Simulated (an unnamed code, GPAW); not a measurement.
## Polarisability and absorbance of two-dimensional CuTe (model structure)

A sheet has no bulk dielectric constant, so the results for CuTe (model structure) are given per area. The structure is a model built here, which may or may not match a known phase. The cell is first relaxed with the unnamed code.

Method: DFT, LDA, plane-wave PAW (GPAW data sets), scalar-relativistic, RPA, optical limit, in GPAW 26.7.0.

## (1) Starting point

The cell holds 4 atoms: 2 Te and 2 Cu. Cell: a = 4.017 Å, b = 4.017 Å, c = 30.213 Å, α = 90.0°, β = 90.0°, γ = 90.0°. All Se replaced by Te in a single layer of CuSe. Vacuum lies along c. The height across the vacuum is the one that the program set for its solve, not the one typed.

## (2) Relaxation

Spectra hang on bond lengths, so the cell is first brought to its minimum.

This step: DFT, LDA, plane-wave PAW, default files, scalar-relativistic, relaxation (unnamed code).

Contents of input.yaml:

```yaml
crystal:
  lattice:
    - [4.01723152, 0.0, 0.0]
    - [0.0, 4.01723152, 0.0]
    - [0.0, 0.0, 19.01288089]
  atoms:
    - { symbol: Te, position: [0.0, 0.0, 0.58432615] }
    - { symbol: Te, position: [0.5, 0.5, 0.41567385] }
    - { symbol: Cu, position: [0.5, 0.0, 0.5] }
    - { symbol: Cu, position: [0.0, 0.5, 0.5] }
  periodic: [true, true, false]
kpoints:
  mp_grid: { grid: [6, 6, 1] }
scf:
  occupations: { method: fermi_dirac, width: 0.05 }
hamiltonian:
  xc: lda
output:
  forces: true
  stress: true
  write_density: true
  write_potential: true
  elf: true
  volumetric_format: npy
relax:
  f_tol: 0.02
  max_steps: 50
  cell: {}
```

Run with:

```sh
dft run input.yaml --threads 1 --pin off --max-ram 4096MiB --backend cpu --events-out ev --progress --plain --runs-dir out
```

Numbers of over 12 decimals in the logs are rounded to 6 here.

The program printed:

```text
Warning: crystal.periodic: the lattice vector that does not repeat stood 0.000° off the slab's normal, 19.013 Å along it as the deck builds it. The run solves the slab on a vector along the normal, 30.213 Å long, with every atom where it was (on the deck's vector they left 15.81 Å outside them, and the widest stretch free of ions among them is 1.60 Å). A fractional position that the run reports is one of the run's ce [...]
crystal.periodic: the lattice vector that does not repeat stood 0.000° off the slab's normal, 19.013 Å along it as the deck builds it. The run solves the slab on a vector along the normal, 30.213 Å long, with every atom where it was (on the deck's vector they left 15.81 Å outside them, and the widest stretch free of ions among them is 1.60 Å). A fractional position that the run reports is one of the run's cell, which [...]
Engine: dft, aarch64-unknown-linux-gnu
Pseudopotentials: kind: paw
Pseudopotential: Te, paw, valence charge 16, recommended cutoff 420 eV (normal), Te.paw
Pseudopotential: Cu, paw, valence charge 19, recommended cutoff 420 eV (normal), Cu.paw
Functional definition: SPW92
  exchange = slater_x
  correlation = pw_c
Crystal: 4 atoms, lattice volume = 487.584 Å³
Basis set: ecut = 420 eV, 9533 PW (Γ)
Bands: 42, of which v1, the nominal top of the filled ones, is band 35 counted from 1 (34 counted from 0)
Symmetry: 16 space group operations
Space group: P4/nmm (ITA 129), of the structure as read, at distance tolerance 7.9e-5 Å
k-points: 10 of 36
Non-local potential: Te, projectors of the file, l = 0: 2, l = 1: 2, l = 2: 2, l = 3: 2
Non-local potential: Cu, projectors of the file, l = 0: 3, l = 1: 2, l = 2: 3, l = 3: 1
PAW form: soft (Blöchl's): semilocal exchange-correlation on the pseudo side does not see the compensation charge
PAW frozen core: Te, regenerated for the run's functional, and the local potential with it (the file was generated under x = pbe(κ = 0.804, μ = 0.219515), c = pbe(β = 0.066725))
PAW frozen core: Cu, regenerated for the run's functional, and the local potential with it (the file was generated under x = pbe(κ = 0.804, μ = 0.219515), c = pbe(β = 0.066725))
PAW one-centre angular grid: Te, 590 points (default); XC on 64 Gauss nodes
PAW one-centre angular grid: Cu, 590 points (default); XC on 64 Gauss nodes
Initial density: superposition of atomic densities (neutral atoms: chi_scale 0, normalization atom), corrected by the library's trained network
Initial wavefunctions: pseudopotential atomic-orbital guess
Functional: x = slater, c = lda
SCF iter   1: F=—  HF=-26765.267537 eV  |F-HF|=—  |Δ(HF+E_count)|=         —  Δρ=6.94e-3  dr2=1.32e-1  ethr=1.77e-3  ⟨swp⟩=15.8  Hψ=2687  notcnv=0  defer=8
preconditioner: auto → LDOS  [metal: Δε(μ)=0.114 eV  Ē_g=8.205 eV  σ=0.050 eV  W_gap=0.49  n_scr=62 (ndim 8)  ℏωp=9.8 eV  f_vac=0.776  D(μ)=3.37/eV (n_scr^D=10)  β→1.0]
SCF iter   2: F=—  HF=-26765.282398 eV  |F-HF|=—  |Δ(HF+E_count)|=   1.49e-2  Δρ=6.52e-3  dr2=1.07e-1  ethr=1.89e-4  ⟨swp⟩=3.3  Hψ=1081  notcnv=0  defer=17
SCF iter   3: F=—  HF=-26765.246369 eV  |F-HF|=—  |Δ(HF+E_count)|=   3.60e-2  Δρ=7.10e-4  dr2=6.18e-3  ethr=1.53e-4  ⟨swp⟩=2.6  Hψ=635  notcnv=0  defer=17
SCF iter   4: F=—  HF=-26765.246383 eV  |F-HF|=—  |Δ(HF+E_count)|=   1.36e-5  Δρ=1.06e-3  dr2=5.29e-3  ethr=8.83e-6  ⟨swp⟩=3.0  Hψ=944  notcnv=0  defer=17
SCF iter   5: F=—  HF=-26765.246179 eV  |F-HF|=—  |Δ(HF+E_count)|=   2.04e-4  Δρ=4.80e-4  dr2=9.09e-4  ethr=7.55e-6  ⟨swp⟩=2.3  Hψ=600  notcnv=0  defer=17
SCF iter   6: F=—  HF=-26765.246226 eV  |F-HF|=—  |Δ(HF+E_count)|=   4.73e-5  Δρ=7.10e-5  dr2=2.26e-5  ethr=1.30e-6  ⟨swp⟩=2.7  Hψ=682  notcnv=0  defer=17
SCF iter   7: F=—  HF=-26765.246384 eV  |F-HF|=—  |Δ(HF+E_count)|=   1.58e-4  Δρ=1.24e-5  dr2=4.36e-7  ethr=3.23e-8  ⟨swp⟩=3.1  Hψ=839  notcnv=0  defer=17
SCF iter   8: F=-26765.246386 eV  HF=-26765.246386 eV  |F-HF|=2.79e-7  |Δ(HF+E_count)|=   1.96e-6  Δρ=2.38e-6  dr2=4.39e-8  ethr=1.43e-10  ⟨swp⟩=14.1  Hψ=3668  notcnv=0
SCF 1 converged in 8 iterations: F = -26765.246386 eV  dr2 = 4.39e-8
  greatest PAW one-centre occupation: 1.000 electrons in one spin orbital (limit 2), on the Cu atom at site 3 (counted from 0), in its partial waves of l = 0
relax step   1: F+E_penalty+E_count = -26765.24638640 eV  Δ(F+E_penalty+E_count) = +0.000e0 eV  max|allowed force component| = 6.272e-2 eV/Å  Δτ_max = 0.0000 Å  P = -3.335 N/m  Ω = 487.584 Å³  fix = [c, alpha, beta]  reactions: c +0.000 N/m  (8 SCF iters, dr2 threshold 1.00e-7 eV, accepted)
Crystal: 4 atoms, lattice volume = 454.372 Å³
Basis set: ecut = 420 eV, 8997 PW (Γ)
Initial density: handed on by an earlier stage of this run
Initial wavefunctions: those handed on with the density
iter 1 solved again at ethr=1.53e-4 eV; its pass at ethr=3.10e-3 eV (dr2=1.07e-1 eV) is discarded
SCF iter   1: F=—  HF=-26765.487090 eV  |F-HF|=—  |Δ(HF+E_count)|=         —  Δρ=5.79e-3  dr2=1.10e-1  ethr=1.53e-4  ⟨swp⟩=3.1  Hψ=2432  notcnv=0
preconditioner: auto → LDOS  [metal: Δε(μ)=0.145 eV  Ē_g=8.314 eV  σ=0.050 eV  W_gap=0.47  n_scr=62 (ndim 8)  ℏωp=10.2 eV  f_vac=0.770  D(μ)=2.47/eV (n_scr^D=8)  β→1.0]
SCF iter   2: F=—  HF=-26765.493441 eV  |F-HF|=—  |Δ(HF+E_count)|=   6.35e-3  Δρ=5.23e-3  dr2=8.82e-2  ethr=1.53e-4  ⟨swp⟩=3.0  Hψ=865  notcnv=0
SCF iter   3: F=—  HF=-26765.467498 eV  |F-HF|=—  |Δ(HF+E_count)|=   2.59e-2  Δρ=6.67e-4  dr2=6.08e-3  ethr=1.26e-4  ⟨swp⟩=3.7  Hψ=968  notcnv=0  defer=16
SCF iter   4: F=—  HF=-26765.466882 eV  |F-HF|=—  |Δ(HF+E_count)|=   6.15e-4  Δρ=2.27e-4  dr2=1.70e-4  ethr=8.68e-6  ⟨swp⟩=2.9  Hψ=757  notcnv=0  defer=16
SCF iter   5: F=—  HF=-26765.467358 eV  |F-HF|=—  |Δ(HF+E_count)|=   4.76e-4  Δρ=1.23e-4  dr2=7.91e-5  ethr=2.43e-7  ⟨swp⟩=3.2  Hψ=913  notcnv=0  defer=16
SCF iter   6: F=—  HF=-26765.467420 eV  |F-HF|=—  |Δ(HF+E_count)|=   6.17e-5  Δρ=6.44e-5  dr2=2.09e-5  ethr=1.13e-7  ⟨swp⟩=2.5  Hψ=662  notcnv=0  defer=16
SCF iter   7: F=—  HF=-26765.467439 eV  |F-HF|=—  |Δ(HF+E_count)|=   1.87e-5  Δρ=2.40e-5  dr2=2.34e-6  ethr=2.99e-8  ⟨swp⟩=2.2  Hψ=525  notcnv=0  defer=16
SCF iter   8: F=-26765.467441 eV  HF=-26765.467441 eV  |F-HF|=5.55e-8  |Δ(HF+E_count)|=   2.75e-6  Δρ=2.82e-6  dr2=3.84e-8  ethr=5.71e-10  ⟨swp⟩=14.4  Hψ=3773  notcnv=0
SCF 2 converged in 8 iterations: F = -26765.467441 eV  dr2 = 3.84e-8
[...]
SCF iter   8: F=-26765.644468 eV  HF=-26765.644468 eV  |F-HF|=8.46e-8  |Δ(HF+E_count)|=   8.31e-7  Δρ=8.96e-6  dr2=2.49e-7  ethr=5.71e-10  ⟨swp⟩=13.2  Hψ=4218  notcnv=0
SCF 3 converged in 8 iterations: F = -26765.644468 eV  dr2 = 2.49e-7
relax step   3: F+E_penalty+E_count = -26765.64446763 eV  Δ(F+E_penalty+E_count) = -1.770e-1 eV  max|allowed force component| = 1.696e-1 eV/Å  Δτ_max = 0.1309 Å  P = -1.237 N/m  Ω = 409.631 Å³  energy of the carried Pulay correction = +5.442e-3 eV  fix = [c, alpha, beta]  reactions: c +0.000 N/m  (8 SCF iters, dr2 threshold 4.00e-7 eV, accepted)
[...]
relax step   4: F+E_penalty+E_count = -26765.65968653 eV  Δ(F+E_penalty+E_count) = -1.522e-2 eV  max|allowed force component| = 2.071e-3 eV/Å  Δτ_max = 0.0255 Å  P = +0.273 N/m  Ω = 392.535 Å³  energy of the carried Pulay correction = +6.765e-3 eV  fix = [c, alpha, beta]  reactions: c +0.000 N/m  (8 SCF iters, dr2 threshold 4.00e-7 eV, accepted)
[...]
relax step   5: F+E_penalty+E_count = -26765.66041983 eV  Δ(F+E_penalty+E_count) = -7.333e-4 eV  max|allowed force component| = 4.685e-3 eV/Å  Δτ_max = 0.0099 Å  P = -0.036 N/m  Ω = 396.631 Å³  energy of the carried Pulay correction = +6.443e-3 eV  fix = [c, alpha, beta]  reactions: c +0.000 N/m  (6 SCF iters, dr2 threshold 1.07e-7 eV, accepted)
[...]
relax step   6: F+E_penalty+E_count = -26765.65590355 eV  Δ(F+E_penalty+E_count) = +4.516e-3 eV  max|allowed force component| = 4.345e-3 eV/Å  Δτ_max = 0.0000 Å  P = -0.059 N/m  Ω = 396.631 Å³  fix = [c, alpha, beta]  reactions: c +0.000 N/m  stress off target by 5.86e-2 N/m on what of the cell is left free  SCF on the basis re-selected at this cell (its energy is not comparable with the rows above)  (9 SCF iters)
[...]
relax step   7: F+E_penalty+E_count = -26765.65599111 eV  Δ(F+E_penalty+E_count) = -8.757e-5 eV  max|allowed force component| = 4.112e-4 eV/Å  Δτ_max = 0.0012 Å  P = -0.002 N/m  Ω = 395.975 Å³  energy of the carried Pulay correction = +5.218e-5 eV  fix = [c, alpha, beta]  reactions: c +0.000 N/m  (6 SCF iters, dr2 threshold 4.92e-9 eV, accepted)
iter 1 solved again at ethr=1.18e-6 eV; its pass at ethr=3.10e-3 eV (dr2=8.24e-4 eV) is discarded
SCF iter   1: F=—  HF=-26765.656028 eV  |F-HF|=—  |Δ(HF+E_count)|=         —  Δρ=2.87e-6  dr2=2.67e-8  ethr=1.18e-6  ⟨swp⟩=5.4  Hψ=4129  notcnv=0
eigensolver tolerance schedule: the retry pair's looser diagonalisation over-reported the residual by 30858.74 of it (diagonalisation noise at an unbounded share of the residual, at the tolerance the schedule requests for it); recorded, not acted on — ethr = c·dr2/N_el stays at c = 1.0e-1
preconditioner: auto → LDOS  [insulator: Δε(μ)=0.161 eV  Ē_g=8.445 eV  σ=0.050 eV  W_gap=0.62  n_scr=62 (ndim 8)  ℏωp=10.9 eV  f_vac=0.757  D(μ)=2.68/eV (n_scr^D=10)  ε∞_Penn≈2.7  β→1.0]
SCF iter   2: F=—  HF=-26765.655925 eV  |F-HF|=—  |Δ(HF+E_count)|=   1.03e-4  Δρ=5.67e-6  dr2=1.23e-7  ethr=3.81e-11  ⟨swp⟩=6.1  Hψ=1602  notcnv=0
SCF iter   3: F=—  HF=-26765.655925 eV  |F-HF|=—  |Δ(HF+E_count)|=   3.06e-8  Δρ=1.54e-6  dr2=7.60e-9  ethr=3.81e-11  ⟨swp⟩=2.7  Hψ=819  notcnv=0
SCF iter   4: F=—  HF=-26765.655925 eV  |F-HF|=—  |Δ(HF+E_count)|=   1.75e-9  Δρ=1.09e-6  dr2=4.39e-9  ethr=1.09e-11  ⟨swp⟩=4.0  Hψ=1012  notcnv=0
SCF iter   5: F=—  HF=-26765.655925 eV  |F-HF|=—  |Δ(HF+E_count)|=   1.25e-9  Δρ=4.51e-7  dr2=9.26e-10  ethr=6.27e-12  ⟨swp⟩=3.0  Hψ=806  notcnv=0
SCF iter   6: F=—  HF=-26765.655925 eV  |F-HF|=—  |Δ(HF+E_count)|=  7.71e-10  Δρ=1.85e-7  dr2=1.93e-10  ethr=1.32e-12  ⟨swp⟩=3.1  Hψ=809  notcnv=0
SCF iter   7: F=—  HF=-26765.655925 eV  |F-HF|=—  |Δ(HF+E_count)|=  1.13e-10  Δρ=1.16e-7  dr2=3.67e-11  ethr=1.00e-12  ⟨swp⟩=1.9  Hψ=527  notcnv=0
SCF iter   8: F=-26765.655925 eV  HF=-26765.655925 eV  |F-HF|=3.97e-10  |Δ(HF+E_count)|=  5.46e-11  Δρ=4.31e-8  dr2=6.19e-12  ethr=1.00e-12  ⟨swp⟩=16.0  Hψ=2810  notcnv=0
SCF 8 converged in 8 iterations: F = -26765.655925 eV  dr2 = 6.19e-12
relax step   8: F+E_penalty+E_count = -26765.65592511 eV  Δ(F+E_penalty+E_count) = +6.601e-5 eV  max|allowed force component| = 3.912e-4 eV/Å  Δτ_max = 0.0000 Å  P = -0.002 N/m  Ω = 395.975 Å³  fix = [c, alpha, beta]  reactions: c +0.000 N/m  stress off target by 1.98e-3 N/m on what of the cell is left free  SCF on the basis re-selected at this cell (its energy is not comparable with the rows above)  (8 SCF iters)
basis re-selected at this cell: Δ(F+E_penalty+E_count) = +6.601e-5 eV, ΔP = +0.000 N/m vs the last step (what re-selecting the basis moved, of the pressure what is left beyond the Pulay correction that the steps carried, after the strain that the cell walked since its last selection, with what the two solves' SCF thresholds leave and, on support functions, any second-order correction that the steps lacked; it is no m [...]
WARN: The output density's exchange-correlation potential varies sharply where the density is thin. Do not read a vacuum level from v_tot or v_xc, or from such a field of the output density. On a cell that repeats whose density bears no net charge and no dipole along the vacuum's axis use v_es (v_loc + v_h of the components); under efield.dipole_correction with no amplitude use v_es + v_field, which holds any externa [...]
SCF converged after 8 iterations
Free energy (F): -26765.655925 eV
Harris-Foulkes:  -26765.655925 eV  (|F-HF|=3.97e-10)
Internal energy: -26765.633170 eV  (E = F + TS)
E sigma→0 (E₀):  -26765.644547 eV
Entropy (-TS):   -0.022755 eV (-5.689 meV/atom)
Fermi energy:    -4.932293 eV
--- Per-component energies (eV) ---
  E_band       = -2503.837393
  E_kinetic    = 966.849860
  E_local      = -217255.373018  (includes V_loc(G=0)·N_el)
  E_nonlocal   = 183.124291
  E_hartree    = 107859.060952
  E_xc         = -426.445559
  E_vxc        = -441.594431  (∫ρ·V_xc dr)
  E_paw        = -12209.857750  (= ΣΔE_a)
  E_vpaw       = -1674.965974  (= ΣTr[D̂ρ^β])
  E_aug_tail   = 0.000011  (compensation charges beyond the density's cutoff)
  E_ewald      = 94114.751401
  E_core_change = 2.256643  (= ΣΔE_core)
  E_smearing   = -0.022755  (= −TS)
  E_closure    = 0.000000  (closes the sum)
  Σ components = -26765.655925   (vs F -26765.655925, Δ=0.00e0)
--- Forces (eV/Å), atoms counted from 1 ---
  atom   1  Te     0.00000000     0.00000000    -0.00039117
  atom   2  Te     0.00000000     0.00000000     0.00039117
  atom   3  Cu     0.00000000     0.00000000     0.00000000
  atom   4  Cu    -0.00000000     0.00000000     0.00000000
  max |Σ_I F_I| component: 5.42e-20 eV/Å
--- 2D stress c σ (N/m, compression-positive) ---
       -0.001977       0.000000       0.000000
        0.000000      -0.001977       0.000000
        0.000000       0.000000       0.000000
  P = ½ c Tr σ = -0.0020 N/m
--- Band table (eV; the first three rows and the last of 10) ---
  k-point 0: bands = [... 31 lower, -6.6227, -5.5683, -5.5683, -3.5511, -3.5511, -1.8301, -0.5244, -0.0984, ... 3 higher]
  k-point 1: bands = [... 31 lower, -6.8173, -6.2386, -5.1042, -5.0467, -3.4816, -1.3407, -0.7600, 0.1943, ... 3 higher]
  k-point 2: bands = [... 31 lower, -7.4718, -6.2439, -5.8878, -4.3006, -3.3965, -2.1635, -0.8187, 0.4246, ... 3 higher]
  k-point 9: bands = [... 31 lower, -7.5006, -7.1798, -7.1798, -6.2580, -6.2580, -1.4558, -1.4558, -1.3695, ... 3 higher]
  the weakly bound empty levels are not read free of the cell's end (no_gap_told)
--- Relaxed structure (6 steps of the walk, 6 accepted, 2 SCFs on fresh bases) ---
  F+E_penalty+E_count = -26765.65592511 eV   max|allowed force component| = 3.912e-4 eV/Å   (the final SCF, on the basis selected at the relaxed cell)
  cell:  # Å, volume = 395.9753 Å³
    - [3.620230, 0, 0.0]
    - [0, 3.620230, 0.0]
    - [0.0, 0.0, 30.213132]
  atoms:
    - { symbol: Te, position: [0, 0, 0.374561] }
    - { symbol: Te, position: [0.5, 0.5, 0.254731] }
    - { symbol: Cu, position: [0.5, 0, 0.314646] }
    - { symbol: Cu, position: [0, 0.5, 0.314646] }
```

Elapsed: 92 s, on 1 thread of Arm Neoverse V2, shared host; peak memory 0.6 GiB.

With the open boundary the program solves in a cell lengthened to 30.2 Å along the normal; volumes below are of that cell.

Relaxation path:

```
step  energy less that of the first step (eV)  largest force component (eV/Å)  volume (Å³)
   1                                   0.0000                          0.0627       487.58
   2                                  -0.2211                          0.1661       454.37
   3                                  -0.3981                          0.1696       409.63
   4                                  -0.4133                          0.0021       392.53
   5                                  -0.4140                          0.0047       396.63
  6*                                  -0.4095                          0.0043       396.63
   7                                  -0.4096                          0.0004       395.98
  8*                                  -0.4095                          0.0004       395.98
```

Relaxation steps marked * repeat the geometry before them on a plane-wave basis chosen anew for their cell, so energy and pressure can jump there.

Forces are held to the 16 operations that the run works with; a distortion that breaks them can't arise in this run.

```
cell as run  before  after  change
      a (Å)   4.017  3.620  -9.9 %
      b (Å)   4.017  3.620  -9.9 %
```

The atoms that moved most (Å, along periodic axes as changes of fractional coordinates times the final cell, across vacuum about the mean position):

```csv
atom,dx,dy,dz,length
Te1,0.000,0.000,0.207,0.207
Te2,0.000,0.000,-0.207,0.207
```

Final coordinates:

```xyz
4
Lattice="3.6202 0.0000 0.0000 0.0000 3.6202 0.0000 0.0000 0.0000 30.2131" Properties=species:S:1:pos:R:3
Te    0.0000    0.0000   11.3167
Te    1.8101    1.8101    7.6962
Cu    1.8101    0.0000    9.5064
Cu    0.0000    1.8101    9.5064
```

The relaxation ends with a largest force component of 3.9e-4 eV/Å.

(Part 1 of 2 ends here.)

[Machine, clock and banner lines and Python warnings are left out of the logs.]

[Logs are printed without paths, hosts, clocks, repeated set-up lines and the standing remarks that a program may print on its own settings, such as how far it seeks lower states.]

[Hosts, paths, dates, database ids (printed as entryN), source tags and the programs' standing remarks are cut or masked in the printed files.]
